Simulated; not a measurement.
## BP (F-43m): H_i (antibonding, by P), q = −1

How does the lattice of BP (F-43m) respond to H_i (antibonding, by P) at charge −1, and which states lie at the filling edge? The model is a cell of 54 host atoms with 1 H put in.

Program: an electronic-structure code. Level of theory: plane-wave PAW DFT, r2SCAN and HSE06; relaxation and single points of a defect supercell at fixed charge in a uniform background. Results are calculated unless marked as measured.

Most raw output is cut from this account.

In doubt: a hybrid run on one k-point (step 3), which bears on gaps, levels and energies.

## (1) Set-up

The cell holds 55 atoms: 27 B, 27 P and 1 H. Cell: a = 9.623 Å, b = 9.623 Å, c = 9.623 Å, α = 60.0°, β = 60.0°, γ = 60.0°. It derives from BP (space group F-43m). Nearest the centre at fractional (0.189, 0.523, 0.523): H55 at 0.00 Å, P10 at 1.43 Å, B17 at 2.01 Å, B29 at 2.01 Å, B33 at 2.01 Å, P46 at 2.20 Å, P8 at 2.20 Å, P4 at 2.20 Å. The cell carries charge −1.

As a file:

```xyz
55
Lattice="0.0000 6.8046 6.8046 6.8046 0.0000 6.8046 6.8046 6.8046 0.0000" Properties=species:S:1:pos:R:3 pbc="T T T"
B     0.0000    0.0000    0.0000
P     3.4023    3.4023    3.4023
B     2.2682    2.2682    0.0000
P     5.6705    5.6705    3.4023
B     4.5364    4.5364    0.0000
P     7.9386    7.9386    3.4023
B     2.2682    0.0000    2.2682
P     5.6705    3.4023    5.6705
B     4.5364    2.2682    2.2682
P     7.9386    5.6705    5.6705
B     6.8046    4.5364    2.2682
P    10.2068    7.9386    5.6705
B     4.5364    0.0000    4.5364
P     7.9386    3.4023    7.9386
B     6.8046    2.2682    4.5364
P    10.2068    5.6705    7.9386
B     9.0727    4.5364    4.5364
P    12.4750    7.9386    7.9386
B     0.0000    2.2682    2.2682
P     3.4023    5.6705    5.6705
B     2.2682    4.5364    2.2682
P     5.6705    7.9386    5.6705
B     4.5364    6.8046    2.2682
P     7.9386   10.2068    5.6705
B     2.2682    2.2682    4.5364
P     5.6705    5.6705    7.9386
B     4.5364    4.5364    4.5364
P     7.9386    7.9386    7.9386
B     6.8046    6.8046    4.5364
P    10.2068   10.2068    7.9386
B     4.5364    2.2682    6.8046
P     7.9386    5.6705   10.2068
B     6.8046    4.5364    6.8046
P    10.2068    7.9386   10.2068
B     9.0727    6.8046    6.8046
P    12.4750   10.2068   10.2068
B     0.0000    4.5364    4.5364
P     3.4023    7.9386    7.9386
B     2.2682    6.8046    4.5364
P     5.6705   10.2068    7.9386
B     4.5364    9.0727    4.5364
P     7.9386   12.4750    7.9386
B     2.2682    4.5364    6.8046
P     5.6705    7.9386   10.2068
B     4.5364    6.8046    6.8046
P     7.9386   10.2068   10.2068
B     6.8046    9.0727    6.8046
P    10.2068   12.4750   10.2068
B     4.5364    4.5364    9.0727
P     7.9386    7.9386   12.4750
B     6.8046    6.8046    9.0727
P    10.2068   10.2068   12.4750
B     9.0727    9.0727    9.0727
P    12.4750   12.4750   12.4750
H     7.1123    4.8441    4.8441
```

Known beforehand: the electronic dielectric constant, 9.31, and the static one, 9.42, computed on the host (DFPT, PBEsol, on the r2SCAN cell), and a cell off the functional's own equilibrium shifts the ionic part.

The cell's shortest repeat is 9.6 Å.

## (2) Relaxing the atoms, r2SCAN

Each atom starts 0.05 Å or so off its site in a random direction: a symmetric start keeps its symmetry, and would miss off-centre moves and Jahn–Teller distortions. Forces are taken on a 2×2×2 shifted mesh. The cell holds 1 electron more than the neutral one, with a uniform background that keeps it neutral on the whole.

File qm1.relax/input.yaml:

```yaml
crystal:
  lattice:
    - [0.0, 2.26818541, 2.26818541]
    - [2.26818541, 0.0, 2.26818541]
    - [2.26818541, 2.26818541, 0.0]
  atoms:
    - { symbol: B, position: [0.0, 0.0, 0.0] }
    - { symbol: P, position: [0.75, 0.75, 0.75] }
  supercell: [3, 3, 3]
  defects:
    - { interstitial: { symbol: H, position: [0.189277, 0.522611, 0.522611] } }
total_charge: -1
basis:
  ecutwfc: 500
  xc_grid: 2
hamiltonian:
  xc: r2scan
  pseudopotentials: { kind: paw, paw: { folder: soft_1 } }
kpoints:
  mp_grid: { grid: [2, 2, 2], shift: [0.5, 0.5, 0.5] }
scf:
  occupations: { method: fixed }
  max_iter: 80
output:
  forces: true
  charged_corrections:
    epsilon: 9.31
    static_epsilon: 9.42
    defect_position: [0.189277, 0.522611, 0.522611]
relax:
  f_tol: 0.02
  max_steps: 60
  random_displacement: { amplitude: 0.05, seed: 8336 }
checkpoint:
  write: "../qm1.relax.run"
  compress: false
  write_wavefunctions: true
  write_every: 100000
```

Launch:

```
dft run input.yaml --threads 4 --pin off --max-ram 14131MiB --backend cpu --events-out ev --progress --plain --runs-dir out
```

Run time: 2.1 min. Hardware: 4 threads of Arm Neoverse V2, shared host; peak memory 3 GiB.

Step by step:

```csv
step,energy less that of the first step (eV),largest force component (eV/Å)
1,0.0000,1.9617
2,-1.6828,1.2818
3,-2.2038,0.2291
4,-2.2426,0.0585
5,-2.2432,0.0352
6,-2.2438,0.0127
```

The atoms that moved most (Å, from the sites as typed, ahead of the random displacement, the mean shift of all atoms taken out):

```csv
atom,dx,dy,dz,length
H55,-0.303,-0.304,-0.303,0.526
P4,0.031,-0.019,0.031,0.047
P8,0.030,0.031,-0.019,0.047
P46,-0.019,0.031,0.030,0.047
P10,-0.021,-0.021,-0.021,0.036
B29,0.006,0.031,0.006,0.032
B17,0.031,0.006,0.005,0.032
B33,0.005,0.006,0.031,0.032
```

The largest force component ends at 0.0127 eV/Å, within the tolerance of 0.02 eV/Å. The energy fell by 2.24 eV, counted from the randomly displaced start.

Neighbours of H55 at the end:

```csv
atom,distance (Å)
P8,1.920
P46,1.920
P4,1.921
P10,1.921
B15,2.290
B27,2.291
B11,2.291
B33,2.294
B17,2.294
B29,2.295
```

## (3) Relaxation, HSE06

A change of functional changes the forces, most of all where a carrier localises, so the structure is relaxed again under HSE06.

The sampling is now one point at (¼, ¼, ¼).

File qm1.hrelax/input.yaml:

```yaml
crystal:
  checkpoint: "../qm1.relax.run"
  host: checkpoint
total_charge: -1
basis:
  ecutwfc: 420
  xc_grid: 2
hamiltonian:
  xc: hse06
  pseudopotentials: { kind: paw, paw: { folder: soft_1 } }
kpoints:
  mp_grid: { grid: [1, 1, 1], shift: [0.25, 0.25, 0.25] }
scf:
  occupations: { method: fixed }
  max_iter: 80
output:
  forces: true
  charged_corrections:
    epsilon: 9.31
    static_epsilon: 9.42
    defect_position: [0.189277, 0.522611, 0.522611]
relax:
  f_tol: 0.03
  max_steps: 40
  escape_saddle: false
checkpoint:
  write: "../qm1.hrelax.run"
  compress: false
  write_wavefunctions: true
  write_every: 100000
```

It took 3.1 min on 4 threads; peak memory 1.3 GiB; 12 min of CPU time.

Step by step:

```csv
step,energy less that of the first step (eV),largest force component (eV/Å)
1,0.0000,0.3446
2,-0.0290,0.1906
3,-0.0384,0.0412
4,-0.0389,0.0243
```

The atoms that moved most (Å):

```csv
atom,dx,dy,dz,length
H55,-0.036,-0.036,-0.036,0.063
B23,-0.001,0.016,-0.001,0.016
B31,-0.001,-0.001,0.016,0.016
B53,0.016,-0.001,-0.001,0.016
B15,0.005,0.012,0.005,0.014
B27,0.012,0.005,0.005,0.014
B11,0.005,0.005,0.012,0.014
P34,0.001,0.001,-0.008,0.008
```

The largest force component ends at 0.0243 eV/Å, within the tolerance of 0.03 eV/Å. The energy fell by 0.04 eV.

Neighbours of H55 at the end:

```csv
atom,distance (Å)
P8,1.896
P4,1.896
P46,1.896
P10,1.980
B11,2.243
B27,2.243
B15,2.243
B29,2.328
B33,2.328
B17,2.328
```

## (4) Single point

The relaxed structure is kept and the sampling changed to a 2×2×2 shifted mesh. This run also reports how far each state near the gap is spread.

The sampling is now a 2×2×2 shifted mesh.

File qm1.hyb/input.yaml:

```yaml
crystal:
  checkpoint: "../qm1.hrelax.run"
  host: checkpoint
total_charge: -1
basis:
  ecutwfc: 420
  xc_grid: 2
hamiltonian:
  xc: hse06
  pseudopotentials: { kind: paw, paw: { folder: soft_1 } }
kpoints:
  mp_grid: { grid: [2, 2, 2], shift: [0.5, 0.5, 0.5] }
scf:
  occupations: { method: fixed }
  max_iter: 80
output:
  forces: true
  charged_corrections:
    epsilon: 9.31
    static_epsilon: 9.42
    defect_position: [0.189277, 0.522611, 0.522611]
  eigenvalues: true
  eigenstates: { localisation: true }
  populations: true
checkpoint:
  read: "../qm1.hrelax.run"
  write: "../qm1.hyb.run"
  compress: false
  write_wavefunctions: false
  write_every: 100000
```

Elapsed: 2.9 min, on 4 threads; peak memory 4.6 GiB; 11 min of CPU time.

Under HSE06 at a 2×2×2 shifted mesh the largest force component on this structure is 0.37 eV/Å, so it isn't at rest in these settings.

States next to the filling edge at the first k-point, on the run's own zero (eigenstates.tsv). The participation number counts the atoms that a state is spread over, of 55; bands count from 0.

```csv
spin,band,energy (eV),occupation,participation,largest share on,share
both,103,7.627,2.00,52.7,B23,0.03
both,104,7.627,2.00,52.7,B53,0.03
both,105,7.913,2.00,52.3,B35,0.03
both,106,8.601,2.00,52.7,B53,0.03
both,107,8.601,2.00,52.7,B23,0.03
both,108,8.940,2.00,9.2,H55,0.30
both,109,11.214,0.00,53.7,P38,0.02
both,110,11.214,0.00,53.7,P38,0.02
both,111,11.324,0.00,50.4,P38,0.03
both,112,11.576,0.00,49.8,B13,0.03
both,113,11.576,0.00,49.8,B5,0.03
```

Under HSE06 at the first k-point of a 2×2×2 shifted mesh, the highest filled state is spread over 9 of 55 atoms, and the lowest empty one, 2.27 eV above it, is spread over 54 of 55 atoms.

Löwdin populations of the atoms near the centre, and their excess over far atoms of the same element, which can also hold differences between inequivalent host sites (the log counts sites from 0):

```csv
atom,distance from the centre (Å),electrons,excess
H55,0.58,1.240,-
P10,1.40,4.279,-0.036
B29,2.03,3.653,0.007
B17,2.04,3.653,0.007
B33,2.04,3.653,0.007
P4,2.14,4.280,-0.036
P46,2.15,4.280,-0.036
P8,2.15,4.280,-0.036
```

From the caveats of place-levels on the HSE06 run of this state at a 2×2×2 shifted mesh, each cut to its opening words:

- charge −1: how wide its charge is, is not read beside other atoms or cores, and a band state would take no correction
- charge −1: its alignment with the host at atomic sites is doubtful: the mean over the far sites moves by +0.0596 eV from their farther parts to their nearer, more than [...]
- charge −1: the host's ions (past the first shell or, of a walk that freed a part, those that it held) aren't shown at rest: they stand up to 0.049 Å off their sites, 3.76 [...]

## (5) Summary of results

| Property | Result |
| --- | --- |
| charge | −1 |
| total moment | none, the run has no spin polarisation |
| energy gained in the first finished relaxation of this state as set up | 2.24 eV, from the start as set up |
| largest displacement from the places given at the start (HSE06) | 0.60 Å, counted against the far atoms |
| neighbours of H55 (HSE06) | P 1.90, P 1.90, P 1.90, P 1.98, B 2.24, B 2.24, B 2.24 Å |
| correction by place-levels, image charge and alignment (HSE06) | 0.22 eV |
| highest filled state at the first k-point | spread over 9 of 55 atoms |
| lowest empty state at the first k-point | 2.27 eV above it, spread over 54 of 55 atoms |

**Reading.** At charge −1 the cell relaxes by 2.24 eV from its start (a figure that depends in part on that start) in its first finished relaxation; after the last one (HSE06) atoms stand up to 0.60 Å from the places given at the start; at the first k-point the highest filled state is spread over 9 of 55 atoms and the lowest empty one lies 2.27 eV above it. place-levels (HSE06) holds charge −1 at 0 μB, and puts (0/−1) at 0.99 eV (no change of the lowest state) above the valence top, with a gap of 1.87 eV. The energy fell by 2.244 eV from the randomly displaced start; against the sites as typed, H55 ends farthest off, by 0.53 Å, once the mean shift is taken out. Under HSE06, from the first step to the last the energy fell by 0.039 eV, and the largest move was 0.06 Å (H55). Judged within 0.08 Å, the space group went from F-43m to R3m. What this leaves open: force components of up to 0.37 eV/Å remain in a run at the final settings.

[Logs are printed without paths, hosts, clocks, repeated set-up lines and the standing remarks that a program may print on its own settings, such as how far it seeks lower states.]

[Hosts, paths, dates, database ids (printed as entryN), source tags and the programs' standing remarks are cut or masked in the printed files.]

[A defect's name tells the site on which it was built; relaxed atoms can leave that site.]

[For some hosts the program warned that the k-mesh of the response run may be too coarse for force constants and the static dielectric constant; such warnings are not shown here.]
